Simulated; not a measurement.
# The (110) face of fcc Sr (8-atom slab): surface electronic structure, part 3 of 3

Wanted: the bands by layer, the work function or ionisation potential, and valence spectra of the (110) face of fcc Sr (8-atom slab).

DFT, PBEsol, plane-wave PAW, default files, scalar-relativistic.

So far, work function, upper face (eV): step 2 (relaxation) 2.59; step 3 (layer-resolved bands, DOS and potential) 2.60.

## 4. Other settings: basis.ecutwfc = "600 eV"

This step: DFT, PBEsol, plane-wave PAW, default files, scalar-relativistic; changed: basis.ecutwfc = "600 eV".

Some settings are changed to see whether the read-outs move.

The input, input.yaml:

```yaml
crystal:
  lattice:
    - [6.0847, 0.0, 0.0]
    - [0.0, 4.3025326315, 0.0]
    - [0.0, 0.0, 28.0588642102]
  atoms:
    - { symbol: Sr, position: [1.0, 0.0, 0.7568563215] }
    - { symbol: Sr, position: [0.5, 0.5, 0.6847598278] }
    - { symbol: Sr, position: [1.0, 0.0, 0.6116312533] }
    - { symbol: Sr, position: [0.5, 0.5, 0.538334879] }
    - { symbol: Sr, position: [1.0, 0.0, 0.461665121] }
    - { symbol: Sr, position: [0.5, 0.5, 0.3883687467] }
    - { symbol: Sr, position: [1.0, 0.0, 0.3152401722] }
    - { symbol: Sr, position: [0.5, 0.5, 0.2431436785] }
kpoints:
  mp_grid: { grid: [6, 10, 1] }
scf:
  occupations: { method: fermi_dirac, width: 0.05 }
  n_extra_bands: 24
hamiltonian:
  xc: pbesol
  pseudopotentials: { kind: paw }
output:
  forces: true
  write_potential: true
  volumetric_format: []
  dos:
    projected: true
    de: 0.05
    e_range: [-30, 12]
    method: { smearing: { sigma: 0.15, scheme: gaussian } }
basis:
  ecutwfc: "600 eV"
```

Run with:

```console
dft run input.yaml --threads 4 --pin off --max-ram 10240MiB --backend cpu --events-out ev --progress --plain --runs-dir out
```

Numbers of over 12 decimals in the logs are rounded to 6 here.

What it wrote:

```text
[...]
Crystal: 8 atoms, lattice volume = 734.570 Å³
Basis set: ecut = 600 eV, 24529 PW (Γ), exchange–correlation on 100×72×450 points (8 copies of the dense FFT grid, shifted against one another)
Bands: 64, of which v1, the nominal top of the filled ones, is band 40 counted from 1 (39 counted from 0)
Symmetry: 8 space group operations
[...]
k-points: 24 of 60
[...]
SCF iter   1: F=—  HF=-27936.369413 eV  |F-HF|=—  |Δ(HF+E_count)|=         —  Δρ=2.92e-3  dr2=4.25e0  ethr=1.77e-3  ⟨swp⟩=12.2  Hψ=10880  notcnv=0  defer=28
[...]
SCF iter   8: F=-27936.246716 eV  HF=-27936.246716 eV  |F-HF|=3.34e-8  |Δ(HF+E_count)|=   4.18e-8  Δρ=2.06e-6  dr2=4.76e-8  ethr=1.25e-10  ⟨swp⟩=22.5  Hψ=16233  notcnv=0
SCF 1 converged in 8 iterations: F = -27936.246716 eV  dr2 = 4.76e-8
[...]
SCF converged after 8 iterations
Free energy (F): -27936.246716 eV
[...]
Internal energy: -27936.150051 eV  (E = F + TS)
E sigma→0 (E₀):  -27936.198383 eV
Entropy (-TS):   -0.096665 eV (-12.083 meV/atom)
Fermi energy:    2.028948 eV
[...]
--- Forces (eV/Å), atoms counted from 1 ---
  atom   1  Sr     0.00000000     0.00000000     0.00180904
  atom   2  Sr     0.00000000     0.00000000     0.00189215
  atom   3  Sr     0.00000000     0.00000000     0.00485220
  atom   4  Sr     0.00000000     0.00000000    -0.08363491
  atom   5  Sr     0.00000000     0.00000000     0.08363491
  atom   6  Sr     0.00000000     0.00000000    -0.00485220
  atom   7  Sr     0.00000000     0.00000000    -0.00189215
  atom   8  Sr     0.00000000     0.00000000    -0.00180904
  max |Σ_I F_I| component: 1.95e-18 eV/Å
--- Band table (eV; the first three rows and the last of 24) ---
  k-point 0: bands = [... 36 lower, 0.9751, 1.4537, 1.7176, 1.7712, 2.2327, 2.2391, 2.4094, 2.7221, ... 20 higher]
  k-point 1: bands = [... 36 lower, 1.0544, 1.5467, 1.7848, 1.8447, 2.2793, 2.2909, 2.4382, 2.6808, ... 20 higher]
  k-point 2: bands = [... 36 lower, 1.2573, 1.7993, 1.9091, 2.0026, 2.3623, 2.4350, 2.4714, 2.5791, ... 20 higher]
  k-point 23: bands = [... 36 lower, 1.9525, 1.9525, 1.9654, 1.9654, 2.0258, 2.0258, 2.0362, 2.0362, ... 20 higher]
```

Wall time 31 s (4 threads of Intel Xeon Platinum 8488C (Sapphire Rapids), shared host); peak memory 2.8 GiB; 1.9 min of CPU time.

This step gave:

```yaml
free_energy: -27936.2467 eV
energy_at_zero_smearing: -27936.1984 eV
smearing_term_ts: 0.09667 eV
share_of_occupied_states_in_no_projected_shell: 0.0555 of the occupied states in the window
```

The DOS has structure finer than the step of the table below, so its rows give means over 1 eV, whole bins alone (the curve runs from -21.2 to 1.93 eV). Peaks (eV: height): total -19.2: 39.8, -18.5: 114, 0.5: 20.8; Sr 4d* 0.5: 20.4; Sr 5s -0.9: 6.32; Sr 5p -1.7: 0.0572, -1.3: 0.0556; Sr 4p -19.2: 39.7, -18.5: 114.

* holds the states left over by the projection beside any projected weight of its own. DOS against E, zero at the Fermi level; means over each step; values in states/eV/cell:

```csv
E (eV),total,Sr 4d*,Sr 5s,Sr 5p,Sr 4p
-20,0.0242,0,4.6e-5,0,0.0242
-19,29.2,0,0.0798,0,29.1
-18,18.8,0,0.0395,0,18.7
-17,0,0,0,0,0
-16,0,0,0,0,0
-15,0,0,0,0,0
-14,0,0,0,0,0
-13,0,0,0,0,0
-12,0,0,0,0,0
-11,0,0,0,0,0
-10,0,0,0,0,0
-9,0,0,0,0,0
-8,0,0,0,0,0
-7,0,0,0,0,0
-6,0,0,0,0,0
-5,0,0,0,0,0
-4,0.0689,8.9e-5,0.0685,2.4e-4,0
-3,1.67,0.0106,1.64,0.0169,0
-2,3.67,0.130,3.49,0.0458,0
-1,6.61,1.14,5.43,0.0407,0
0,12.2,9.91,2.31,0.00852,0
1,18.4,18.0,0.360,0.00328,0
```

Simulated valence spectra by photon energy, shown to 13 eV, since a deeper line would dwarf them at some energies; the 100 % can be that line's tail at the edge; this run's widths, added to any smearing of the DOS itself: Gaussian 0.45 eV, Lorentzian 0.1 eV. The intensity by binding energy, zero at the Fermi level; values in % of the maximum within 13 eV:

```csv
binding energy (eV),21.2 eV,100 eV,900 eV,1486.7 eV,9251.7 eV
-1.0,1.11,1.31,1.45,1.52,1.07
-0.5,5.93,4.68,5.61,5.21,2.79
0.0,78.5,57.5,68.9,61.8,30.1
0.5,75.7,99.8,94.3,99.5,83.7
1.0,35.9,95.6,75.2,90.8,99.5
1.5,14.8,75.5,52.1,67.4,81.2
2.0,6.14,54.1,36.0,48.5,61.6
2.5,2.93,36.1,25.2,34.8,45.6
3.0,1.39,19.2,15.4,21.9,29.7
3.5,0.525,5.95,5.83,8.40,11.5
4.0,0.190,1.09,1.21,1.62,1.72
4.5,0.127,0.578,0.764,0.973,0.771
5.0,0.0969,0.438,0.674,0.851,0.582
5.5,0.0768,0.367,0.643,0.809,0.496
6.0,0.0626,0.326,0.639,0.804,0.453
6.5,0.0521,0.303,0.653,0.822,0.433
7.0,0.0441,0.292,0.680,0.856,0.429
7.5,0.0378,0.289,0.719,0.906,0.435
8.0,0.0328,0.292,0.769,0.969,0.451
8.5,0.0287,0.301,0.830,1.05,0.475
9.0,0.0254,0.316,0.904,1.14,0.507
9.5,0.0226,0.336,0.993,1.26,0.548
10.0,0.0202,0.362,1.10,1.39,0.600
10.5,0.0182,0.395,1.23,1.56,0.665
11.0,0.0165,0.437,1.39,1.76,0.744
11.5,-,0.488,1.58,2.00,0.842
12.0,-,0.553,1.82,2.30,0.965
12.5,-,0.634,2.11,2.69,1.12
```

Spectra as before, but with a recipe of its own (widths, and in some runs the light), which changes peak heights and what is resolved: Gaussian 0.45 eV, Lorentzian 0.1 eV plus 0 times the binding energy, linear light, analyser at 30°, emission 75° from the normal, Fermi edge at 300 K; some photon energies differ too.

The two runs compared:

```csv
quantity,this run,base run,difference
DOS at the Fermi level (states/eV/cell),11.460,11.460,1.0e-4
```

The work function move by 0.00 eV at most against the base run, so this change doesn't matter for them.

## 5. Outcome

```json
{"work function": "2.60 eV", "states held at the top": "0.50 eV at Y (48 % on each face); 0.95 eV at Γ (44 % on each face); 1.00 eV at Γ (46 % on each face); 1.24 eV at X (47 % on each face)"}
```

The Fermi level of the (110) face of fcc Sr (8-atom slab) lies 2.60 eV below the vacuum. 5 levels of weight over 0.3 between −3.0 and 2.2 eV at the labelled points keep to the outer layers (over 36 % in the top region, under 6 % in the middle), as surface states do (in so thin a slab a quantum-well level with a node in the middle can look the same); of these the nearest to the zero is at 0.50 eV (Y), an empty state that only inverse or two-photon photoemission would see. At 21.2 eV the valence spectrum has its highest listed peak within 10.8 eV at 0.1 eV (Sr 4d*). At 1486.7 eV the valence spectrum has its highest listed peaks within 13 eV at 0.1 eV (Sr 4d*) and 0.8 eV (Sr 5s), and the deeper Sr 4p line at 18.6 eV is higher still (without the spin–orbit splitting that a measurement shows). The shell named is the one with most of the intensity, cross sections included, not always the one with most states there. Small or evenly spaced maxima in the DOS and spectra can be ripples of the k-mesh or the slab's few quantum-well levels.

[Logs are printed without paths, hosts, clocks, repeated set-up lines and the standing remarks that a program may print on its own settings, such as how far it seeks lower states.]

[Hosts, paths, dates, database ids (printed as entryN), source tags and the programs' standing remarks are cut or masked in the printed files.]

[Maps of the electrostatic potential energy from the program leave out the sawtooth potential of an applied field or a dipole correction, so their vacuum need not be flat; work functions include it.]
